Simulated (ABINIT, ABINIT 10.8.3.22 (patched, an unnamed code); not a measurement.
# Diamond (Fd-3m, 2 atoms a cell): G0W0 on several meshes in ABINIT

Aim: the GW shift of Diamond (Fd-3m, 2 atoms a cell) against the k mesh.

Method: LDA and many-body steps on it, plane waves, in ABINIT 10.8.3.22 (patched build).

Report form: the programs' logs are mostly left out.

## (1) The starting structure

It takes space group Fd-3m (No. 227, cubic). Conventional cell: a = 3.567 Å, b = 3.567 Å, c = 3.567 Å, α = 90.00°, β = 90.00°, γ = 90.00°. Nearest to C lie 4 C at 1.54 Å.

The cell and positions come from the Crystallography Open Database and are kept as given unless a step says otherwise.

## (2) Empty states on the mesh, 6×6×6 mesh, 82 bands

This step: ABINIT 10.8.3.22 (patched build); DFT, LDA, plane waves, norm-conserving pseudopotentials.

The sums over transitions need many empty states on a uniform mesh; this step solves for them.

run.abi reads:

```
acell 3*1.0 Angstrom
rprim 
  -0.000000000000 1.783370000000 1.783370000000
  1.783370000000 -0.000000000000 1.783370000000
  1.783370000000 1.783370000000 0.000000000000
ntypat 1
znucl 6
natom 2
typat 1 1
xred 
  -0.000000000000 0.000000000000 0.000000000000
  0.250000000000 0.250000000000 0.250000000000
pp_dirpath "pseudos"
pseudos "C.upf"
ecut 37
ngkpt 6 6 6
nshiftk 1
shiftk 0 0 0
kptopt 1
chksymbreak 0
iscf -2
irdden 1
istwfk *1
nband 82
nbdbuf 6
tolwfr 1e-09
nstep 60
prtvol 0
indata_prefix "in"
outdata_prefix "out"
tmpdata_prefix "tmp"
```

Run with:

```bash
abinit run.abi > log
```

Elapsed: 17 s, on 1 MPI rank of Arm Neoverse V2, shared host; peak memory 0.07 GiB.

This step gave:

| Property | Result |
| --- | --- |
| gap | 4.162 eV |
| k of the valence top | 0, 0, 0 |
| k of the conduction bottom | 0.3333, 0.3333, 0 |
| least direct gap | 5.561 eV |
| k points computed | 16 |
| lowest point of the top converged band, above the valence top | 175.9665 eV |

On this mesh the gap is 4.162 eV.

The density comes from a self-consistent run that is not shown.

## (3) Screening, 6×6×6 mesh, 33 bands, screening to 141.5 eV

The RPA dielectric matrix is built and inverted for each q.

This step: RPA screening on LDA, plane waves, norm-conserving pseudopotentials.

run.abi: that of step 2 with these lines changed.

```diff
@@ -20,10 +20,11 @@
 chksymbreak 0
-iscf -2
-irdden 1
 istwfk *1
-nband 82
-nbdbuf 6
-tolwfr 1e-09
-nstep 60
-prtvol 0
+occopt 1
+irdwfk 1
+optdriver 3
+nband 33
+ecuteps 5.2
+inclvkb 2
+awtr 1
+symchi 1
 indata_prefix "in"
```

Run with:

```bash
abinit run.abi > log
```

Elapsed: 12 s, on 1 MPI rank; peak memory 0.13 GiB.

Numbers from this step:

```yaml
eps_infinity_with_local_fields_on_this_mesh_along_the_program_s_q_direction: 5.847
the_same_without_local_fields: 6.223
plasma_frequency: 31.18 eV
plane_waves_in_the_screening_matrix: 51
```

Local fields lower ε∞ by 6 %. On a Γ-centred mesh this coarse the value itself is usually too large, while a short band sum pulls it down.

## (4) 6×6×6

The self-energy is evaluated for the states that the input lists, and the levels follow from it, in one-shot runs by the linearised quasiparticle equation.

This step: G0W0 on LDA, plane waves, norm-conserving pseudopotentials.

run.abi: that of step 3 with these lines changed.

```diff
@@ -23,8 +23,17 @@
 irdwfk 1
-optdriver 3
+optdriver 4
 nband 33
+gwcalctyp 0
+ecutsigx 37
+symsigma 1
+nkptgw 2
+kptgw 
+  0.0000000000 0.0000000000 0.0000000000
+  0.3333333333 0.3333333333 0.0000000000
+bdgw 
+  2 7
+  3 6
 ecuteps 5.2
-inclvkb 2
-awtr 1
-symchi 1
+irdscr 1
+ppmodel 1
 indata_prefix "in"
```

Run with:

```bash
abinit run.abi > log
```

It took 2.7 s on 1 MPI rank; peak memory 0.14 GiB.

This step gave:

```
G0W0 gap on the points computed              : 5.519 eV
starting gap on the mesh                     : 4.162 eV
k of the valence top                         : 0, 0, 0
k of the conduction bottom                   : 0.3333, 0.3333, 0
Z at the valence top                         : 0.832
Z at the conduction bottom                   : 0.841
least direct G0W0 gap on the computed points : 7.289 eV
```

The gap on the mesh goes from 4.16 eV to 5.52 eV, a correction of +1.36 eV.

## (5) Empty states on the mesh, 4×4×4 mesh, 37 bands

This step: DFT, LDA, plane waves, norm-conserving pseudopotentials.

run.abi reads:

```
acell 3*1.0 Angstrom
rprim 
  -0.000000000000 1.783370000000 1.783370000000
  1.783370000000 -0.000000000000 1.783370000000
  1.783370000000 1.783370000000 0.000000000000
ntypat 1
znucl 6
natom 2
typat 1 1
xred 
  -0.000000000000 0.000000000000 0.000000000000
  0.250000000000 0.250000000000 0.250000000000
pp_dirpath "pseudos"
pseudos "C.upf"
ecut 37
ngkpt 4 4 4
nshiftk 1
shiftk 0 0 0
kptopt 1
chksymbreak 0
iscf -2
irdden 1
istwfk *1
nband 37
nbdbuf 4
tolwfr 1e-09
nstep 60
prtvol 0
indata_prefix "in"
outdata_prefix "out"
tmpdata_prefix "tmp"
```

Run with:

```bash
abinit run.abi > log
```

Elapsed: 3.4 s, on 1 MPI rank; peak memory 0.06 GiB.

Numbers from this step:

- gap: 4.444 eV
- k of the valence top: 0, 0, 0
- k of the conduction bottom: 0.25, 0.25, 0
- least direct gap: 5.561 eV
- k points computed: 8
- lowest point of the top converged band, above the valence top: 87.6756 eV

On this mesh the gap is 4.444 eV.

## (6) Screening, 4×4×4 mesh, 33 bands, screening to 141.5 eV

This step: RPA screening on LDA, plane waves, norm-conserving pseudopotentials.

run.abi: that of step 5 with these lines changed.

```diff
@@ -20,10 +20,11 @@
 chksymbreak 0
-iscf -2
-irdden 1
 istwfk *1
-nband 37
-nbdbuf 4
-tolwfr 1e-09
-nstep 60
-prtvol 0
+occopt 1
+irdwfk 1
+optdriver 3
+nband 33
+ecuteps 5.2
+inclvkb 2
+awtr 1
+symchi 1
 indata_prefix "in"
```

Run with:

```bash
abinit run.abi > log
```

The job ended after 2.3 s (1 MPI rank; peak memory 0.09 GiB).

This step gave:

```
ε∞ with local fields, on this mesh, along the program's q direction : 7.025
the same without local fields                                       : 7.468
plasma frequency                                                    : 31.18 eV
plane waves in the screening matrix                                 : 51
```

## (7) 4×4×4

This step: G0W0 on LDA, plane waves, norm-conserving pseudopotentials.

run.abi: that of step 6 with these lines changed.

```diff
@@ -23,8 +23,17 @@
 irdwfk 1
-optdriver 3
+optdriver 4
 nband 33
+gwcalctyp 0
+ecutsigx 37
+symsigma 1
+nkptgw 2
+kptgw 
+  0.0000000000 0.0000000000 0.0000000000
+  0.2500000000 0.2500000000 0.0000000000
+bdgw 
+  2 7
+  3 6
 ecuteps 5.2
-inclvkb 2
-awtr 1
-symchi 1
+irdscr 1
+ppmodel 1
 indata_prefix "in"
```

Run with:

```bash
abinit run.abi > log
```

Run time: 1.6 s. Hardware: 1 MPI rank; peak memory 0.09 GiB.

Numbers from this step:

```
G0W0 gap on the points computed              : 5.837 eV
starting gap on the mesh                     : 4.444 eV
k of the valence top                         : 0, 0, 0
k of the conduction bottom                   : 0.25, 0.25, 0
Z at the valence top                         : 0.83
Z at the conduction bottom                   : 0.838
least direct G0W0 gap on the computed points : 7.246 eV
```

Against G0W0 in ABINIT (6×6×6 mesh, 33 bands, screening to 141.5 eV, Godby-Needs plasmon pole), the gap moves by +0.318 eV.

## (8) Empty states on the mesh, 8×8×8 mesh, 37 bands

This step: DFT, LDA, plane waves, norm-conserving pseudopotentials.

run.abi reads:

```
acell 3*1.0 Angstrom
rprim 
  -0.000000000000 1.783370000000 1.783370000000
  1.783370000000 -0.000000000000 1.783370000000
  1.783370000000 1.783370000000 0.000000000000
ntypat 1
znucl 6
natom 2
typat 1 1
xred 
  -0.000000000000 0.000000000000 0.000000000000
  0.250000000000 0.250000000000 0.250000000000
pp_dirpath "pseudos"
pseudos "C.upf"
ecut 37
ngkpt 8 8 8
nshiftk 1
shiftk 0 0 0
kptopt 1
chksymbreak 0
iscf -2
irdden 1
istwfk *1
nband 37
nbdbuf 4
tolwfr 1e-09
nstep 60
prtvol 0
indata_prefix "in"
outdata_prefix "out"
tmpdata_prefix "tmp"
```

Run with:

```bash
abinit run.abi > log
```

Wall time 11 s (1 MPI rank); peak memory 0.06 GiB.

This step gave:

| Item | Value |
| --- | --- |
| gap | 4.142 eV |
| k of the valence top | 0, 0, 0 |
| k of the conduction bottom | 0.375, 0.375, 0 |
| least direct gap | 5.561 eV |
| k points computed | 29 |
| lowest point of the top converged band, above the valence top | 87.6756 eV |

On this mesh the gap is 4.142 eV.

## (9) Screening, 8×8×8 mesh, 33 bands, screening to 141.5 eV

This step: RPA screening on LDA, plane waves, norm-conserving pseudopotentials.

run.abi: that of step 8 with these lines changed.

```diff
@@ -20,10 +20,11 @@
 chksymbreak 0
-iscf -2
-irdden 1
 istwfk *1
-nband 37
-nbdbuf 4
-tolwfr 1e-09
-nstep 60
-prtvol 0
+occopt 1
+irdwfk 1
+optdriver 3
+nband 33
+ecuteps 5.2
+inclvkb 2
+awtr 1
+symchi 1
 indata_prefix "in"
```

Run with:

```bash
abinit run.abi > log
```

It took 53 s on 1 MPI rank; peak memory 0.2 GiB.

This step gave:

| Quantity | Value |
| --- | --- |
| ε∞ with local fields, on this mesh, along the program's q direction | 5.618 |
| the same without local fields | 5.985 |
| plasma frequency | 31.18 eV |
| plane waves in the screening matrix | 51 |

## (10) 8×8×8

This step: G0W0 on LDA, plane waves, norm-conserving pseudopotentials.

run.abi: that of step 9 with these lines changed.

```diff
@@ -23,8 +23,17 @@
 irdwfk 1
-optdriver 3
+optdriver 4
 nband 33
+gwcalctyp 0
+ecutsigx 37
+symsigma 1
+nkptgw 2
+kptgw 
+  0.0000000000 0.0000000000 0.0000000000
+  0.3750000000 0.3750000000 0.0000000000
+bdgw 
+  2 7
+  3 6
 ecuteps 5.2
-inclvkb 2
-awtr 1
-symchi 1
+irdscr 1
+ppmodel 1
 indata_prefix "in"
```

Run with:

```bash
abinit run.abi > log
```

Wall time 4.8 s (1 MPI rank); peak memory 0.22 GiB.

This step gave:

```yaml
g0w0_gap_on_the_points_computed: 5.474 eV
starting_gap_on_the_mesh: 4.142 eV
k_of_the_valence_top: 0, 0, 0
k_of_the_conduction_bottom: 0.375, 0.375, 0
least_direct_g0w0_gap_on_the_computed_points: 7.286 eV
```

Against G0W0 in ABINIT (6×6×6 mesh, 33 bands, screening to 141.5 eV, Godby-Needs plasmon pole), the gap moves by −0.045 eV.

## (11) The runs together

Times are wall times on 1 MPI rank of Arm Neoverse V2, shared host, good to a factor of about two. A run's time includes the screening step that it read.

```
  run   mesh  bands  screening cutoff (eV)  DFT gap (eV)  gap on the mesh (eV)  direct (eV)  ε∞ used   time
6×6×6  6×6×6     33                  141.5         4.162                 5.519        7.289     5.85   15 s
4×4×4  4×4×4     33                  141.5         4.444                 5.837        7.246     7.02  3.9 s
8×8×8  8×8×8     33                  141.5         4.142                 5.474        7.286     5.62   58 s
```

## (12) Summary of results

```json
{
  "6×6×6": "5.519 eV",
  "4×4×4": "5.837 eV",
  "8×8×8": "5.474 eV",
  "known limits": "not at the basis limit; coarse k mesh"
}
```

What this shows: 4×4×4: +0.318 eV against 6×6×6, +0.282 eV of it in the start. 8×8×8: −0.045 eV against 6×6×6, −0.020 eV of it in the start. Bands and cutoff are finite, so the gap is not at the basis limit. The miss can reach some tenths of an eV and take either sign; the mesh is an error of its own. In the G0W0 runs levels were corrected at 2 k points alone, so a gap called «on the mesh» is the least over those, and an edge elsewhere would be missed. The 6×6×6 mesh is coarse for this cell, which bears on the long-range parts of exchange and screening.

[Paths, hosts, dates, memory and timing lines, banners, echoed tables and standing remarks are left out of the program output.]

[Logs are printed without paths, hosts, clocks, repeated set-up lines and the standing remarks that a program may print on its own settings, such as how far it seeks lower states.]

[Runs of the session that timed out or met a known fault of the program may be left out.]

[Hosts, paths, dates, database ids (printed as entryN), source tags and the programs' standing remarks are cut or masked in the printed files.]

[G0W0 gaps are taken among the corrected bands and points alone; a level outside them can change the order at an edge.]

[Where the unnamed code stands beside ABINIT at settings called matched, ABINIT's density can come from a denser mesh and the files from another edition; pairs whose starting gaps differed by over 0.03 eV were left out, so agreement reads better than it is.]
